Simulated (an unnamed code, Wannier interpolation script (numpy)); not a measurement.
# BaHg: cost and accuracy of the Hall conductivities

Aim: repeat the whole chain for BaHg with tighter settings, and see what each step buys.

Program: the unnamed code. Level of theory: PBEsol, plane waves, spinors with spin–orbit coupling; Wannier interpolation. Results are calculated unless marked as measured.

**1. Starting point**

The structure is cubic, space group Pm-3m (No. 221). Conventional cell: a = 4.179 Å, b = 4.179 Å, c = 4.179 Å, α = 90.00°, β = 90.00°, γ = 90.00°. Nearest to Ba lie 8 Hg at 3.62 Å. Nearest to Hg lie 8 Ba at 3.62 Å. Farther neighbours are not listed.

As a file:

```cif
data_structure
_symmetry_space_group_name_H-M 'P 1'
_symmetry_Int_Tables_number 1
_cell_length_a 4.1788
_cell_length_b 4.1788
_cell_length_c 4.1788
_cell_angle_alpha 90.000
_cell_angle_beta 90.000
_cell_angle_gamma 90.000
_cell_volume 72.97
loop_
_atom_site_label
_atom_site_type_symbol
_atom_site_fract_x
_atom_site_fract_y
_atom_site_fract_z
_atom_site_occupancy
Ba1 Ba 0.00000 0.00000 0.00000 1
Hg2 Hg 0.50000 0.50000 0.50000 1
```

The cell is taken from the Materials Project. The cell comes from a database of computed structures and need not be a phase that has been made.

**2. SCF on spinors, the unnamed code**

A spin Hall current needs spin–orbit coupling here, so the states are spinors from the start. The run fixes the density and the energy scale for the windows of the Wannier step. A path through the zone is solved too, as a test for the model.

Contents of input.yaml:

```yaml
crystal:
  lattice:
    - [4.17876004, 0.0, 0.0]
    - [0.0, 4.17876004, 0.0]
    - [0.0, 0.0, 4.17876004]
  atoms:
    - { symbol: Ba, position: [0.0, 0.0, 0.0] }
    - { symbol: Hg, position: [0.5, 0.5, 0.5] }
kpoints:
  mp_grid: { grid: [4, 4, 4] }
  band_path:
    path:
      - [0.0, 0.0, 0.0]
      - [0.0, 0.5, 0.0]
      - [0.5, 0.5, 0.0]
      - [0.0, 0.0, 0.0]
      - [0.5, 0.5, 0.5]
      - [0.0, 0.5, 0.0]
    npoints: 15
scf:
  occupations: { method: fermi_dirac, width: 0.05 }
  n_extra_bands: 24
  max_iter: 120
hamiltonian:
  xc: pbesol
magnetization:
  noncollinear: true
  spin_orbit: true
output:
  write_bands: true
  eigenvalues: true
checkpoint:
  write: ck
```

Started as:

```sh
$ dft run input.yaml --threads 2 --pin off --max-ram 5120MiB --backend cpu --events-out ev --progress --plain --runs-dir out
```

Numbers of over 12 decimals in the logs are rounded to 6 here.

What it wrote:

```text
scf.n_extra_bands = 24 over 30 filled bands (N_el = 30.0): the run solves 54 bands
Engine: dft, aarch64-unknown-linux-gnu
Pseudopotentials: kind: paw_fr
Pseudopotential: Ba, paw_fr, valence charge 10, recommended cutoff 420 eV (normal), Ba.paw#standard-fr
Pseudopotential: Hg, paw_fr, valence charge 20, recommended cutoff 420 eV (normal), Hg.paw#standard-fr
Functional definition: PBEsol
[...]
k-point 0: bands = [... 26 lower, 3.8691, 3.8691, 10.8248, 10.8248, 10.8248, 10.8248, 12.6478, 12.6478, ... 20 higher]
  k-point 1: bands = [... 26 lower, 4.5838, 4.5838, 9.8383, 9.8383, 10.8876, 10.8876, 11.9745, 11.9745, ... 20 higher]
  k-point 2: bands = [... 26 lower, 5.7560, 5.7560, 7.9614, 7.9614, 10.9584, 10.9584, 11.3394, 11.3394, ... 20 higher]
  k-point 9: bands = [... 26 lower, 6.9850, 6.9850, 8.3980, 8.3980, 8.9421, 8.9421, 8.9421, 8.9421, ... 20 higher]
[key lines of the parts left out:]
SCF converged after 9 iterations
Magnetization: |M| = 0.0000 μB,  M = (+0.0000, +0.0000, +0.0000) μB
Free energy (F): -19576.285285 eV
Fermi energy:    9.928007 eV
```

Run time: 28 s. Hardware: 2 threads of Arm Neoverse V1, shared host; peak memory 0.62 GiB.

Numbers from this step:

| Property | Result |
| --- | --- |
| Fermi energy | 9.928 eV |

The run, held to time reversal, converged; its Fermi energy lies at 9.93 eV on this program's zero.

**3. Overlaps and projections**

Hall sums need up to millions of k-points, far too many to solve directly. Wannier functions carry the Hamiltonian from a coarse mesh to any point. States in the frozen window are kept exactly on the mesh, and the wide outer window gives the s and p orbitals states to project on.

Trial orbitals: Ba 6s, Ba 6p, Ba 5d, Hg 6s, Hg 6p and Hg 5d (36 spinor functions). The windows are counted from the Fermi energy of the run before: outer to 23.0 eV above it, frozen to 2.0 eV.

input.yaml, the sections that differ from step 2:

```yaml
kpoints:
  mp_grid: { grid: [4, 4, 4] }
checkpoint:
  read: ck
output:
  wannier:
    kmesh: [3, 3, 3]
    projections:
      - { species: Ba, l: s, shell: 6 }
      - { species: Ba, l: p, shell: 6 }
      - { species: Ba, l: d, shell: 5 }
      - { species: Hg, l: s, shell: 6 }
      - { species: Hg, l: p, shell: 6 }
      - { species: Hg, l: d, shell: 5 }
    seedname: w
    disentanglement: { window: [1.71, 32.93], frozen_window: [1.71, 11.93] }
# crystal, scf, hamiltonian, magnetization: as in step 2
```

What it wrote:

```text
Ba: the file doesn't list 5d, so it is added from the neutral free atom; the dataset's partial waves leave at most 2.6e-5 of an orbital's norm unspanned inside its sphere
Ba: the file doesn't list 6p, so it is added from the neutral free atom; the dataset's partial waves leave at most 7.6e-5 of an orbital's norm unspanned inside its sphere
[...]
k-point 0: bands = [... 26 lower, 3.8691, 3.8691, 10.8248, 10.8248, 10.8248, 10.8248, 12.6478, 12.6478, ... 20 higher]
  k-point 1: bands = [... 26 lower, 4.5838, 4.5838, 9.8383, 9.8383, 10.8876, 10.8876, 11.9745, 11.9745, ... 20 higher]
  k-point 2: bands = [... 26 lower, 5.7560, 5.7560, 7.9614, 7.9614, 10.9584, 10.9584, 11.3394, 11.3394, ... 20 higher]
  k-point 9: bands = [... 26 lower, 6.9850, 6.9850, 8.3980, 8.3980, 8.9421, 8.9421, 8.9421, 8.9421, ... 20 higher]
[key lines of the parts left out:]
SCF converged after 2 iterations
Magnetization: |M| = 0.0000 μB,  M = (+0.0000, +0.0000, +0.0000) μB
Free energy (F): -19576.285285 eV
Fermi energy:    9.928005 eV
```

Wall time 24 s (2 threads); peak memory 0.63 GiB; 47 s of CPU time.

The run warns that some states missed the solver's threshold; the test on the path below shows whether that reached the model.

The run wrote the overlaps, projections and energies for the next step.

**4. Sums over the zone**

Now the model is summed over the zone. Several meshes show the convergence; the finer ones use the symmetry of the state to skip equivalent points.

A script picks the subspace from the projections, lowers the spread by a short descent, and takes spin and orbital operators from the orthonormalised projections. Pairs of states closer than 0.02 eV are damped in the spin and orbital sums (the key broadening serves the optics alone). Meshes are rounded to multiples of the Wannier mesh, and the results are averaged over the point group, which imposes its zeros and equalities. The tops of the windows are set anew from the energies on the Wannier mesh. The key l_leaves_out drops the listed p shells from the orbital operator. 

Contents of berry.in:

```
seed = w
model = projections
fermi_energy = 9.92801
temperature = 300
threads = 2
electrons = 14
meshes = 18 18 18  39 39 39  60 60 60
reduce_mesh = true
outer_window = 1.71 32.28
frozen_window = 1.71 11.93
subspace_iterations = 15
spread_steps = 150
start = atomic
l_leaves_out = 2 5  # p shells of the metals
broadening = 0.05
bands_file = bands.tsv
path = 0 0 0  0 0.5 0  0.5 0.5 0  0 0 0  0.5 0.5 0.5  0 0.5 0
check_window = 1.5
```

Started as:

```sh
$ python berry.py berry.in
```

What it wrote:

```text
Wannier interpolation of Berry-phase quantities

 bands 94, functions 36, k-points 27 (3 3 3), neighbours 6
 states in the outer window: 74 to 76; frozen: 16 to 18
 subspace: Omega_I = 49.6794 A^2 after 15 iterations; least singular value of the projections 6.44e-02; spread descent 141 steps; share on the trial orbitals 0.9863
 total spread 62.2794 A^2
   n      centre (A)                     spread (A^2)
   1   -1.1113   -0.0003    0.0000     2.4010
   2   -0.0003   -1.1113    0.0000     2.4009
   3    0.0000    0.0000    1.1113     2.4010
   4    0.0000   -0.0001    1.1113     2.4009
   5    1.1113    0.0002    0.0000     2.4009
   6    1.1113   -0.0002    0.0000     2.4009
[...]
sums are averaged over 96 operations of the point group (48 with time reversal)
 Fermi level of the model for 14 electrons at 300 K: 9.9219 eV (-6 meV from the typed one)

 bands on the path within 1.5 eV of the Fermi level: miss against the run's own, r.m.s. 139.8 meV, largest 553 meV (676 levels)
 model ready after 8 s

 anomalous Hall conductivity at the Fermi level (S/cm)
   mesh            T = 0: yz          zx          xy    |  T: yz          zx          xy       seconds   points summed
   18   18   18          0.0         0.0         0.0  |         0.0         0.0         0.0       8.7      5832
   39   39   39          0.0         0.0         0.0  |         0.0         0.0         0.0       3.5      2268
   60   60   60          0.0         0.0         0.0  |         0.0         0.0         0.0      11.5      7722
 mesh 18 18 18: spin Hall z:xy x:yz y:zx     -40.7     -40.7     -40.7; orbital    1248.4    1248.4    1248.4; Nernst   0.000   0.000   0.000
 mesh 39 39 39: spin Hall z:xy x:yz y:zx     -48.2     -48.2     -48.2; orbital    1241.6    1241.6    1241.6; Nernst   0.000   0.000   0.000
 mesh 60 60 60: spin Hall z:xy x:yz y:zx     -47.5     -47.5     -47.5; orbital    1242.8    1242.8    1242.8; Nernst   0.000   0.000   0.000
 largest part removed by the averaging on the shifted mesh 18 18 18 (noise of model and mesh): ahc 3, shc 23, ohc 19

 at the Fermi level, T = 300 K: states below 14.002, density of states 1.116 /eV a cell
[...]
plasma energies xx yy zz (eV):    4.747    4.747    4.747
[...]
spin Hall conductivity ((hbar/e) S/cm); rows current, columns field
   x         0.0        0.0        0.0
             0.0        0.0      -47.5
             0.0       47.5        0.0
   y         0.0        0.0       47.5
             0.0        0.0        0.0
           -47.5        0.0        0.0
   z         0.0      -47.5        0.0
            47.5        0.0        0.0
             0.0        0.0        0.0
 orbital (atom-centred) Hall conductivity ((hbar/e) S/cm); rows current, columns field
   x         0.0        0.0        0.0
             0.0        0.0     1242.8
             0.0    -1242.8        0.0
   y         0.0        0.0    -1242.8
             0.0        0.0        0.0
          1242.8        0.0        0.0
   z         0.0     1242.8        0.0
         -1242.8        0.0        0.0
             0.0        0.0        0.0
[...]
done after 32 s
```

Wall time 32 s (2 threads); peak memory 0.24 GiB.

The model misses the run's bands near the Fermi energy by more than 50 meV r.m.s. or 400 meV, so its sums are not taken as properties.

This step gave:

```yaml
least_singular_value_of_the_projections: 0.06437
miss_along_the_path_near_the_fermi_energy_r_m_s: 0.1398 eV
miss_along_the_path_near_the_fermi_energy_largest: 0.5532 eV
```

**5. SCF on spinors, the unnamed code**

The chain is run anew with the self-consistent mesh, the Wannier mesh and the top of the frozen window raised together, so their effects aren't told apart.

input.yaml, the sections that differ from step 3:

```yaml
kpoints:
  mp_grid: { grid: [5, 5, 5] }
  band_path:
    path:
      - [0.0, 0.0, 0.0]
      - [0.0, 0.5, 0.0]
      - [0.5, 0.5, 0.0]
      - [0.0, 0.0, 0.0]
      - [0.5, 0.5, 0.5]
      - [0.0, 0.5, 0.0]
    npoints: 15
output:
  write_bands: true
  eigenvalues: true
checkpoint:
  write: ck
# crystal, scf, hamiltonian, magnetization: as in step 3
```

Started as:

```sh
$ dft run input.yaml --threads 2 --pin off --max-ram 5120MiB --backend cpu --events-out ev --progress --plain --runs-dir out
```

What it wrote:

```text
[...]
Crystal: 2 atoms, lattice volume = 72.970 Å³
Basis set: ecut = 420 eV, 1365 PW (Γ)
Bands: 54, of which v1, the nominal top of the filled ones, is band 30 counted from 1 (29 counted from 0)
Symmetry: 48 space group operations + 48 with time reversal
[...]
k-points: 10 of 125
Projection manifold: j_resolved (fully-relativistic pseudo-atomic orbitals)
[...]
k-point 0: bands = [... 26 lower, 3.8835, 3.8835, 10.8161, 10.8161, 10.8161, 10.8161, 12.6580, 12.6580, ... 20 higher]
  k-point 1: bands = [... 26 lower, 4.3558, 4.3558, 10.2870, 10.2870, 10.8581, 10.8581, 12.1631, 12.1631, ... 20 higher]
  k-point 2: bands = [... 26 lower, 5.4512, 5.4512, 8.4148, 8.4148, 10.9339, 10.9339, 11.4476, 11.4476, ... 20 higher]
  k-point 9: bands = [... 26 lower, 6.3483, 6.3483, 8.8402, 8.8402, 9.2713, 9.2713, 10.1046, 10.1046, ... 20 higher]
[key lines of the parts left out:]
SCF converged after 9 iterations
Magnetization: |M| = 0.0000 μB,  M = (+0.0000, +0.0000, +0.0000) μB
Free energy (F): -19576.301732 eV
Fermi energy:    10.010554 eV
```

Wall time 28 s (2 threads); peak memory 0.63 GiB; 56 s of CPU time.

Read from the output:

- Fermi energy: 10.01 eV

The run, held to time reversal, converged; its Fermi energy lies at 10.01 eV on this program's zero.

Against the run before, the free energy moves by -8.2 meV an atom.

**6. Overlaps and projections**

The Wannier step is made anew for this run.

Trial orbitals: Ba 6s, Ba 6p, Ba 5d, Hg 6s, Hg 6p and Hg 5d (36 spinor functions). The windows are counted from the Fermi energy of the run before: outer to 23.0 eV above it, frozen to 3.0 eV.

input.yaml, the sections that differ from step 5:

```yaml
kpoints:
  mp_grid: { grid: [5, 5, 5] }
checkpoint:
  read: ck
output:
  wannier:
    kmesh: [4, 4, 4]
    projections:
      - { species: Ba, l: s, shell: 6 }
      - { species: Ba, l: p, shell: 6 }
      - { species: Ba, l: d, shell: 5 }
      - { species: Hg, l: s, shell: 6 }
      - { species: Hg, l: p, shell: 6 }
      - { species: Hg, l: d, shell: 5 }
    seedname: w
    disentanglement: { window: [1.73, 33.01], frozen_window: [1.73, 13.01] }
# crystal, scf, hamiltonian, magnetization: as in step 5
```

What it wrote:

```text
[...]
Crystal: 2 atoms, lattice volume = 72.970 Å³
Basis set: ecut = 420 eV, 1365 PW (Γ)
Bands: 54, of which v1, the nominal top of the filled ones, is band 30 counted from 1 (29 counted from 0)
Symmetry: 48 space group operations + 48 with time reversal
[...]
k-points: 10 of 125
Projection manifold: j_resolved (fully-relativistic pseudo-atomic orbitals)
[...]
k-point 0: bands = [... 26 lower, 3.8835, 3.8835, 10.8161, 10.8161, 10.8161, 10.8161, 12.6580, 12.6580, ... 20 higher]
  k-point 1: bands = [... 26 lower, 4.3558, 4.3558, 10.2870, 10.2870, 10.8581, 10.8581, 12.1631, 12.1631, ... 20 higher]
  k-point 2: bands = [... 26 lower, 5.4512, 5.4512, 8.4148, 8.4148, 10.9339, 10.9339, 11.4476, 11.4476, ... 20 higher]
  k-point 9: bands = [... 26 lower, 6.3483, 6.3483, 8.8402, 8.8402, 9.2713, 9.2713, 10.1046, 10.1046, ... 20 higher]
[key lines of the parts left out:]
SCF converged after 2 iterations
Magnetization: |M| = 0.0000 μB,  M = (+0.0000, +0.0000, +0.0000) μB
Free energy (F): -19576.301732 eV
Fermi energy:    10.010552 eV
```

Wall time 47 s (2 threads); peak memory 0.92 GiB; 92 s of CPU time.

The run warns that some states missed the solver's threshold; the test on the path below shows whether that reached the model.

The run wrote the overlaps, projections and energies for the next step.

**7. Interpolation on dense meshes**

The script again builds its own model from the overlaps and sums it.

Contents of berry.in:

```
seed = w
model = projections
fermi_energy = 10.01055
temperature = 300
threads = 2
electrons = 14
meshes = 20 20 20  40 40 40  60 60 60
reduce_mesh = true
outer_window = 1.73 31.08
frozen_window = 1.73 13.01
subspace_iterations = 15
spread_steps = 150
start = atomic
broadening = 0.2
bands_file = bands.tsv
path = 0 0 0  0 0.5 0  0.5 0.5 0  0 0 0  0.5 0.5 0.5  0 0.5 0
check_window = 1.5
```

Started as:

```sh
$ python berry.py berry.in
```

What it wrote:

```text
Wannier interpolation of Berry-phase quantities

 bands 96, functions 36, k-points 64 (4 4 4), neighbours 6
 states in the outer window: 70 to 76; frozen: 18 to 22
 subspace: Omega_I = 56.3200 A^2 after 15 iterations; least singular value of the projections 5.39e-02; spread descent 39 steps; share on the trial orbitals 0.9876
 total spread 87.6020 A^2
   n      centre (A)                     spread (A^2)
   1    0.0000    0.0000    0.0000     3.3076
   2    0.0000    0.0000    0.0000     3.3076
   3    0.0000    0.0000    0.0000     4.5393
   4    0.0000    0.0000    0.0000     4.5393
   5    0.0000    0.0000    0.0000     4.5394
   6    0.0000    0.0000    0.0000     4.5394
[...]
sums are averaged over 96 operations of the point group (48 with time reversal)
 Fermi level of the model for 14 electrons at 300 K: 9.9126 eV (-98 meV from the typed one)

 bands on the path within 1.5 eV of the Fermi level: miss against the run's own, r.m.s. 32.4 meV, largest 110 meV (696 levels)
 model ready after 9 s

 anomalous Hall conductivity at the Fermi level (S/cm)
   mesh            T = 0: yz          zx          xy    |  T: yz          zx          xy       seconds   points summed
   20   20   20          0.0         0.0         0.0  |         0.0         0.0         0.0      10.7      8000
   40   40   40          0.0         0.0         0.0  |         0.0         0.0         0.0       4.9      3584
   60   60   60          0.0         0.0         0.0  |         0.0         0.0         0.0      10.3      7680
 mesh 20 20 20: spin Hall z:xy x:yz y:zx      64.8      64.8      64.8; orbital    1349.8    1349.8    1349.8; Nernst   0.000   0.000   0.000
 mesh 40 40 40: spin Hall z:xy x:yz y:zx      63.8      63.8      63.8; orbital    1348.0    1348.0    1348.0; Nernst   0.000   0.000   0.000
 mesh 60 60 60: spin Hall z:xy x:yz y:zx      63.2      63.2      63.2; orbital    1347.4    1347.4    1347.4; Nernst   0.000   0.000   0.000
 largest part removed by the averaging on the shifted mesh 20 20 20 (noise of model and mesh): ahc 0, shc 4, ohc 3

 at the Fermi level, T = 300 K: states below 13.999, density of states 1.357 /eV a cell
[...]
plasma energies xx yy zz (eV):    4.342    4.342    4.342
[...]
spin Hall conductivity ((hbar/e) S/cm); rows current, columns field
   x         0.0        0.0        0.0
             0.0        0.0       63.2
             0.0      -63.2        0.0
   y         0.0        0.0      -63.2
             0.0        0.0        0.0
            63.2        0.0        0.0
   z         0.0       63.2        0.0
           -63.2        0.0        0.0
             0.0        0.0        0.0
 orbital (atom-centred) Hall conductivity ((hbar/e) S/cm); rows current, columns field
   x         0.0        0.0        0.0
             0.0        0.0     1347.4
             0.0    -1347.4        0.0
   y         0.0        0.0    -1347.4
             0.0        0.0        0.0
          1347.4        0.0        0.0
   z         0.0     1347.4        0.0
         -1347.4        0.0        0.0
             0.0        0.0        0.0
[...]
done after 35 s
```

Elapsed: 36 s, on 2 threads; peak memory 0.33 GiB.

Counting electrons on the dense mesh moves the Fermi energy by -98 meV from the typed one; the mesh and smearing of the self-consistent run and the miss of the model all enter. All sums of the script use the moved value.

The model follows the run's bands within 1.5 eV of the Fermi energy to 32 meV r.m.s. and 110 meV at worst, inside the 50 and 400 meV that were set as limits.

On the meshes from coarse to fine the spin Hall component z:xy at 300 K reads 65, 64 and 63 (hbar/e) S/cm. The last step changes it by under 1 %, so at the Fermi energy the sum has settled for this model.

**8. Self-consistent run, the unnamed code**

The chain is run anew with the self-consistent mesh and the top of the frozen window raised together, so their effects aren't told apart.

input.yaml, the sections that differ from step 6:

```yaml
kpoints:
  mp_grid: { grid: [7, 7, 7] }
  band_path:
    path:
      - [0.0, 0.0, 0.0]
      - [0.0, 0.5, 0.0]
      - [0.5, 0.5, 0.0]
      - [0.0, 0.0, 0.0]
      - [0.5, 0.5, 0.5]
      - [0.0, 0.5, 0.0]
    npoints: 15
output:
  write_bands: true
  eigenvalues: true
checkpoint:
  write: ck
# crystal, scf, hamiltonian, magnetization: as in step 6
```

Started as:

```sh
$ dft run input.yaml --threads 2 --pin off --max-ram 5120MiB --backend cpu --events-out ev --progress --plain --runs-dir out
```

What it wrote:

```text
[...]
Crystal: 2 atoms, lattice volume = 72.970 Å³
Basis set: ecut = 420 eV, 1365 PW (Γ)
Bands: 54, of which v1, the nominal top of the filled ones, is band 30 counted from 1 (29 counted from 0)
Symmetry: 48 space group operations + 48 with time reversal
[...]
k-points: 20 of 343
Projection manifold: j_resolved (fully-relativistic pseudo-atomic orbitals)
[...]
k-point 0: bands = [... 26 lower, 3.8813, 3.8813, 10.8181, 10.8181, 10.8181, 10.8181, 12.6565, 12.6565, ... 20 higher]
  k-point 1: bands = [... 26 lower, 4.1295, 4.1295, 10.6429, 10.6429, 10.8405, 10.8405, 12.3124, 12.3124, ... 20 higher]
  k-point 2: bands = [... 26 lower, 4.7900, 4.7900, 9.4880, 9.4880, 10.8945, 10.8945, 11.8239, 11.8239, ... 20 higher]
  k-point 19: bands = [... 26 lower, 6.5811, 6.5811, 8.6718, 8.6718, 9.1145, 9.1145, 9.5993, 9.5993, ... 20 higher]
[key lines of the parts left out:]
SCF converged after 8 iterations
Magnetization: |M| = 0.0000 μB,  M = (+0.0000, +0.0000, +0.0000) μB
Free energy (F): -19576.318625 eV
Fermi energy:    9.829594 eV
```

The job ended after 32 s (2 threads; peak memory 0.62 GiB; 63 s of CPU time).

This step gave:

```yaml
fermi_energy: 9.830 eV
```

The run, held to time reversal, converged; its Fermi energy lies at 9.83 eV on this program's zero.

Against the run before, the free energy moves by -8.4 meV an atom.

(Continued in part 2 of 2.)

[Logs and program files are shortened in this print: banners, set-up blocks, solver, clock and traceback lines can be left out without a mark of their own.]

[Logs are printed without paths, hosts, clocks, repeated set-up lines and the standing remarks that a program may print on its own settings, such as how far it seeks lower states.]

[Hosts, paths, dates, database ids (printed as entryN), source tags and the programs' standing remarks are cut or masked in the printed files.]

[Where a cell is said to come from a database of computed structures, the database is the Materials Project.]

[Lattice constants of own cells that a recipe calls measured were typed without a cited source.]
